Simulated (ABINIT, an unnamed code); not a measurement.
# A GW chain in ABINIT: ZrSe2 (P-3m1)

How does a plane-wave GW calculation on ZrSe2 (P-3m1) run from the first input to the gap?

Program: ABINIT 10.8.3. Level of theory: PBE and many-body steps on it, plane waves. Results are calculated unless marked as measured.

**What was measured.**

- Gap 1.2 eV: fundamental indirect gap, quoted from earlier experiment; bulk crystal (quoted in “Stress-Tuned Optical Transitions in Layered 1T-MX2 (M= Hf, Zr, Sn; X= S, Se) Crystals”, 2022, arxiv:2210.12074).

**1. The structure**

Symmetry: P-3m1, No. 164, trigonal system. The conventional cell has a = 3.766 Å, b = 3.766 Å, c = 6.150 Å, α = 90.00°, β = 90.00°, γ = 120.00°. Nearest to Zr lie 6 Se at 2.69 Å. Nearest to Se lie 3 Zr at 2.69 Å. Farther neighbours and most contacts between anions are not listed.

Coordinates:

```cif
data_structure
_symmetry_space_group_name_H-M 'P-3m1'
_symmetry_Int_Tables_number 164
_cell_length_a 3.7660
_cell_length_b 3.7660
_cell_length_c 6.1500
_cell_angle_alpha 90.000
_cell_angle_beta 90.000
_cell_angle_gamma 120.000
_cell_volume 75.54
loop_
_atom_site_label
_atom_site_type_symbol
_atom_site_symmetry_multiplicity
_atom_site_Wyckoff_symbol
_atom_site_fract_x
_atom_site_fract_y
_atom_site_fract_z
_atom_site_occupancy
Zr1 Zr 1 a 0.00000 0.00000 0.00000 1
Se1 Se 2 d 0.66667 0.33333 0.74195 1
```

 The runs that relaxed it are not among those shown.

**2. Ground state**

This step: ABINIT 10.8.3; DFT, PBE, plane waves, norm-conserving pseudopotentials.

The ground-state density comes first.

The input, run.abi:

```
acell 3*1.0 Angstrom
rprim 
  3.765999999623 0.000000000087 0.000000000000
  -1.882999999887 3.261451670282 0.000000000000
  0.000000000000 0.000000000000 6.150000000000
ntypat 2
znucl 40 34
natom 3
typat 1 2 2
xred 
  -0.000000000000 -0.000000000000 0.000000000000
  0.666666666667 0.333333333333 0.741954167904
  0.333333333333 0.666666666667 0.258045832096
pp_dirpath "pseudos"
pseudos "Zr.upf, Se.upf"
ecut 48
ngkpt 6 6 4
nshiftk 1
shiftk 0 0 0
kptopt 1
chksymbreak 0
nband 35
occopt 1
tolvrs 1e-10
nstep 60
prtwf 0
optforces 0
optstress 0
indata_prefix "in"
outdata_prefix "out"
tmpdata_prefix "tmp"
```

Started as:

```sh
$ OMP_NUM_THREADS=1 mpirun -n 8 abinit run.abi > log
```

Numbers of over 12 decimals in the logs are rounded to 6 here.

The program printed:

```text
.Version 10.8.3 of ABINIT. v10.8.2 released Aug 2026.

 Symmetries : space group P-3 m 1 (#164); Bravais hP (primitive hexag.)
================================================================================
 Values of the parameters that define the memory need of the present run
     intxc =       0    ionmov =       0      iscf =       7    lmnmax =       6
     lnmax =       6     mgfft =      75  mpssoang =       3    mqgrid =    3625
     natom =       3  nloc_mem =       1    nspden =       1   nspinor =       1
    nsppol =       1      nsym =      12    n1xccc =    2501    ntypat =       2
    occopt =       1   xclevel =       2
-    mband =          35        mffmem =           1         mkmem =           3
       mpw =        8118          nfft =      172800          nkpt =          24
================================================================================
  Rough estimation (10% accuracy) of disk space for files :
================================================================================

--------------------------------------------------------------------------------
------------- Echo of variables that govern the present computation ------------
--------------------------------------------------------------------------------
 -outvars: echo values of preprocessed input variables --------
            acell      1.8897261259E+00  1.8897261259E+00  1.8897261259E+00 Bohr

      chksymbreak           0
             ecut      4.80000000E+01 Hartree
-          fftalg         312

              ixc     -101130
              kpt      0.00000000E+00  0.00000000E+00  0.00000000E+00
                       1.66666667E-01  0.00000000E+00  0.00000000E+00
                       3.33333333E-01  0.00000000E+00  0.00000000E+00
                       5.00000000E-01  0.00000000E+00  0.00000000E+00
                       1.66666667E-01  1.66666667E-01  0.00000000E+00
                       3.33333333E-01  1.66666667E-01  0.00000000E+00
                       3.33333333E-01  3.33333333E-01  0.00000000E+00
                       0.00000000E+00  0.00000000E+00  2.50000000E-01
                       1.66666667E-01  0.00000000E+00  2.50000000E-01
   [... 13 further rows ...]
                       3.33333333E-01  1.66666667E-01  5.00000000E-01
                       3.33333333E-01  3.33333333E-01  5.00000000E-01
         kptrlatt        6    0    0      0    6    0      0    0    4
          kptrlen      4.27002515E+01
P           mkmem           3
            natom           3
            nband          35
            ngfft          48      48      75
             nkpt          24
            nstep          60
             nsym          12
           ntypat           2
              occ      2.000000  2.000000  2.000000  2.000000  2.000000  2.000000
                       2.000000  2.000000  2.000000  2.000000  2.000000  2.000000
                       2.000000  2.000000  2.000000  2.000000  2.000000  2.000000
                       2.000000  2.000000  2.000000  2.000000  2.000000  2.000000
                       2.000000  2.000000  2.000000  2.000000  2.000000  2.000000
                       0.000000  0.000000  0.000000  0.000000  0.000000
        optforces           0
        optstress           0
            prtwf           0
            rprim      3.7659999996E+00  8.7000000000E-11  0.0000000000E+00
[...]
spgroup         164

           tolvrs      1.00000000E-10

             xred      0.0000000000E+00  0.0000000000E+00  0.0000000000E+00
[...]
znucl       40.00000   34.00000

================================================================================

 chkinp: Checking input parameters for consistency.

================================================================================
== DATASET  1 ==================================================================
-   mpi_nproc: 8, omp_nthreads: 1 (-1 if OMP is not activated)

--- !DatasetInfo
iteration_state: {dtset: 1, }
dimensions: {natom: 3, nkpt: 24, mband: 35, nsppol: 1, nspinor: 1, nspden: 1, mpw: 8118, }
cutoff_energies: {ecut:  48.0, pawecutdg:  -1.0, }
electrons: {nelect:   6.00000000E+01, charge:   0.00000000E+00, occopt:   1.00000000E+00, tsmear:   1.00000000E-02, }

 Real(R)+Recip(G) space primitive vectors, cartesian coordinates (Bohr,Bohr^-1):
 R(1)=  7.1167086  0.0000000  0.0000000  G(1)=  0.1405144  0.0811260  0.0000000
 R(2)= -3.5583543  6.1632504  0.0000000  G(2)=  0.0000000  0.1622520  0.0000000
 R(3)=  0.0000000  0.0000000 11.6218157  G(3)=  0.0000000  0.0000000  0.0860451
 Unit cell volume ucvol=  5.0975674E+02 bohr^3
 Angles (23,13,12)=  9.00000000E+01  9.00000000E+01  1.20000000E+02 degrees

 getcut: wavevector=  0.0000  0.0000  0.0000  ngfft=  48  48  75
         ecut(hartree)=     48.000   => boxcut(ratio)=   2.04161

--- Pseudopotential description ------------------------------------------------
- Zr Generated using ONCVPSP code by D. R. Hamann
- 40.00000  12.00000  171031                  znucl, zion, pspdat
12 -101130 2 -1 1622                          pspcod,pspxc,lmax,lloc,mmax
     nproj     2     2     2
  pspatm : epsatm=   18.79874225
         --- l  ekb(1:nproj) -->
[...]
pspatm: atomic psp has been read  and splines computed

- Se Generated using ONCVPSP code by D. R. Hamann
- 34.00000  24.00000  171031                  znucl, zion, pspdat
12 -101130 2 -1 1214                          pspcod,pspxc,lmax,lloc,mmax
     nproj     2     2     2
  pspatm : epsatm=   25.39064422
         --- l  ekb(1:nproj) -->
[...]
pspatm: atomic psp has been read  and splines computed

   4.17480184E+03                                ecore*ucvol(ha*bohr**3)
--------------------------------------------------------------------------------

_setup2: Arith. and geom. avg. npw (full set) are    8099.090    8099.081

================================================================================

--- !BeginCycle
iteration_state: {dtset: 1, }
solver: {iscf: 7, nstep: 60, nline: 4, wfoptalg: 0, }
tolerances: {tolvrs: 1.00E-10, }

     iter   Etot(hartree)      deltaE(h)  residm     vres2
 ETOT  1  -723.37748183850    -7.234E+02 2.333E+00 8.077E+02
 ETOT  2  -727.09089004032    -3.713E+00 4.366E-02 2.801E+03
 ETOT  3  -727.25201958718    -1.611E-01 1.137E-01 4.784E+02
 ETOT  4  -727.28847281433    -3.645E-02 3.372E-02 4.158E+01
 ETOT  5  -727.29252990987    -4.057E-03 9.574E-03 5.635E-02
 ETOT  6  -727.29251782383     1.209E-05 4.859E-03 3.257E-01
 ETOT  7  -727.29253632151    -1.850E-05 2.500E-03 5.493E-03
 ETOT  8  -727.29253597379     3.477E-07 6.172E-03 1.291E-02
 ETOT  9  -727.29253678306    -8.093E-07 3.735E-03 2.467E-05
 ETOT 10  -727.29253678382    -7.556E-10 3.240E-03 7.630E-06
 ETOT 11  -727.29253678415    -3.266E-10 1.016E-03 2.772E-08
 ETOT 12  -727.29253678415    -5.571E-12 7.040E-04 1.957E-09
 ETOT 13  -727.29253678410     5.696E-11 1.982E-04 9.339E-11

 At SCF step   13       vres2   =  9.34E-11 < tolvrs=  1.00E-10 =>converged.

--- !ResultsGS
iteration_state: {dtset: 1, }
comment   : Summary of ground state results
lattice_vectors:
- [  7.1167086,   0.0000000,   0.0000000, ]
- [ -3.5583543,   6.1632504,   0.0000000, ]
- [  0.0000000,   0.0000000,  11.6218157, ]
lattice_lengths: [   7.11671,    7.11671,   11.62182, ]
lattice_angles: [ 90.000,  90.000, 120.000, ] # degrees, (23, 13, 12)
lattice_volume:   5.0975674E+02
convergence: {deltae:  5.696E-11, res2:  9.339E-11, residm:  1.982E-04, diffor:  0.000E+00, }
etotal    :  -7.27292537E+02
entropy   :   0.00000000E+00
fermie    :   2.30515940E-01
cartesian_stress_tensor: null
pressure_GPa: null
xred      :
- [  0.0000E+00,   0.0000E+00,   0.0000E+00, Zr]
- [  6.6667E-01,   3.3333E-01,   7.4195E-01, Se]
- [  3.3333E-01,   6.6667E-01,   2.5805E-01, Se]
cartesian_forces: null
force_length_stats: {min: null, max: null, mean: null, }

 Integrated electronic density in atomic spheres:
 ------------------------------------------------
 Atom  Sphere_radius  Integrated_density
[...]
3        2.00000         21.27608095
================================================================================

 ----iterations are completed or convergence reached----

 Mean square residual over all n,k,spin=   25.955E-08; max=  19.818E-05
 reduced coordinates (array xred) for    3 atoms
       0.000000000000      0.000000000000      0.000000000000
       0.666666666667      0.333333333333      0.741954167904
       0.333333333333      0.666666666667      0.258045832096
 rms dE/dt=  0.0000E+00; max dE/dt=  0.0000E+00; dE/dt below (all hartree)
    1       0.000000000000      0.000000000000      0.000000000000
    2       0.000000000000      0.000000000000      0.000000000000
    3       0.000000000000      0.000000000000      0.000000000000

 cartesian coordinates (angstrom) at end:
    1      0.000000     0.000000     0.000000
    2      1.883000     1.087151     4.563018
    3     -5.033e-11     2.174301     1.586982
 length scales=  1.889726125908  1.889726125908  1.889726125908 bohr
              =  1.000000000000  1.000000000000  1.000000000000 angstroms
 prteigrs : about to open file out_EIG
 Fermi (or HOMO) energy (hartree) =   0.23052   Average Vxc (hartree)=  -0.37181
 Eigenvalues (hartree) for nkpt=  24  k points:
 kpt#   1, nband= 35, wtk=  0.00694, kpt=  0.0000  0.0000  0.0000 (reduced coord)
  -7.38959   -7.38959   -5.16545   -5.16545   -5.16527   -5.16527   -5.16527   -5.16527
  -1.59002   -1.49698   -1.49698   -1.49697   -1.49697   -1.49678   -1.49678   -1.49660
  -1.49660   -1.49660   -1.49660   -0.78338   -0.77907   -0.77907   -0.25896   -0.21178
   0.05188    0.13280    0.13280    0.22931    0.22931    0.23052    0.26812    0.26812
   0.28133    0.38234    0.38235
 prteigrs : prtvol=0 or 1, do not print more k-points.

--- !EnergyTerms
iteration_state     : {dtset: 1, }
comment             : Components of total free energy in Hartree
kinetic             :  3.06782156410086E+02
hartree             :  2.95994926496116E+02
xc                  : -6.77224922436229E+01
Ewald energy        : -3.18931635664553E+02
psp_core            :  8.18979225851587E+00
local_psp           : -7.83761334995580E+02
non_local_psp       : -1.67843949045057E+02
total_energy        : -7.27292536784095E+02
total_energy_eV     : -1.97906381322514E+04
band_energy         : -1.28616469841559E+02

== END DATASET(S) ==============================================================
================================================================================

 -outvars: echo values of variables after computation  --------
           etotal     -7.2729253678E+02
            nband          35
             nkpt          24
          spgroup         164
 [... the other variables as echoed above ...]

 Calculation completed.
```

Elapsed: 96 s, on 8 MPI ranks of Arm Neoverse N1, shared host; peak memory 0.91 GiB; 12 min of CPU time.

Numbers from this step:

```yaml
total_energy: -19790.6381 eV
gap: 0.1937 eV
k_of_the_valence_top: 0, 0, 0
k_of_the_conduction_bottom: 0.5, 0, 0.5
least_direct_gap: 1.023 eV
```

The gap is indirect, with the least direct gap 0.83 eV higher.

(Continued in part 2 of 3.)

[Paths, hosts, dates, memory and timing lines, banners, echoed tables and standing remarks are left out of the program output.]

[Logs are printed without paths, hosts, clocks, repeated set-up lines and the standing remarks that a program may print on its own settings, such as how far it seeks lower states.]

[Runs of the session that timed out or met a known fault of the program may be left out.]

[Hosts, paths, dates, database ids (printed as entryN), source tags and the programs' standing remarks are cut or masked in the printed files.]

[G0W0 gaps are taken among the corrected bands and points alone; a level outside them can change the order at an edge.]

[Where the unnamed code stands beside ABINIT at settings called matched, ABINIT's density can come from a denser mesh and the files from another edition; pairs whose starting gaps differed by over 0.03 eV were left out, so agreement reads better than it is.]
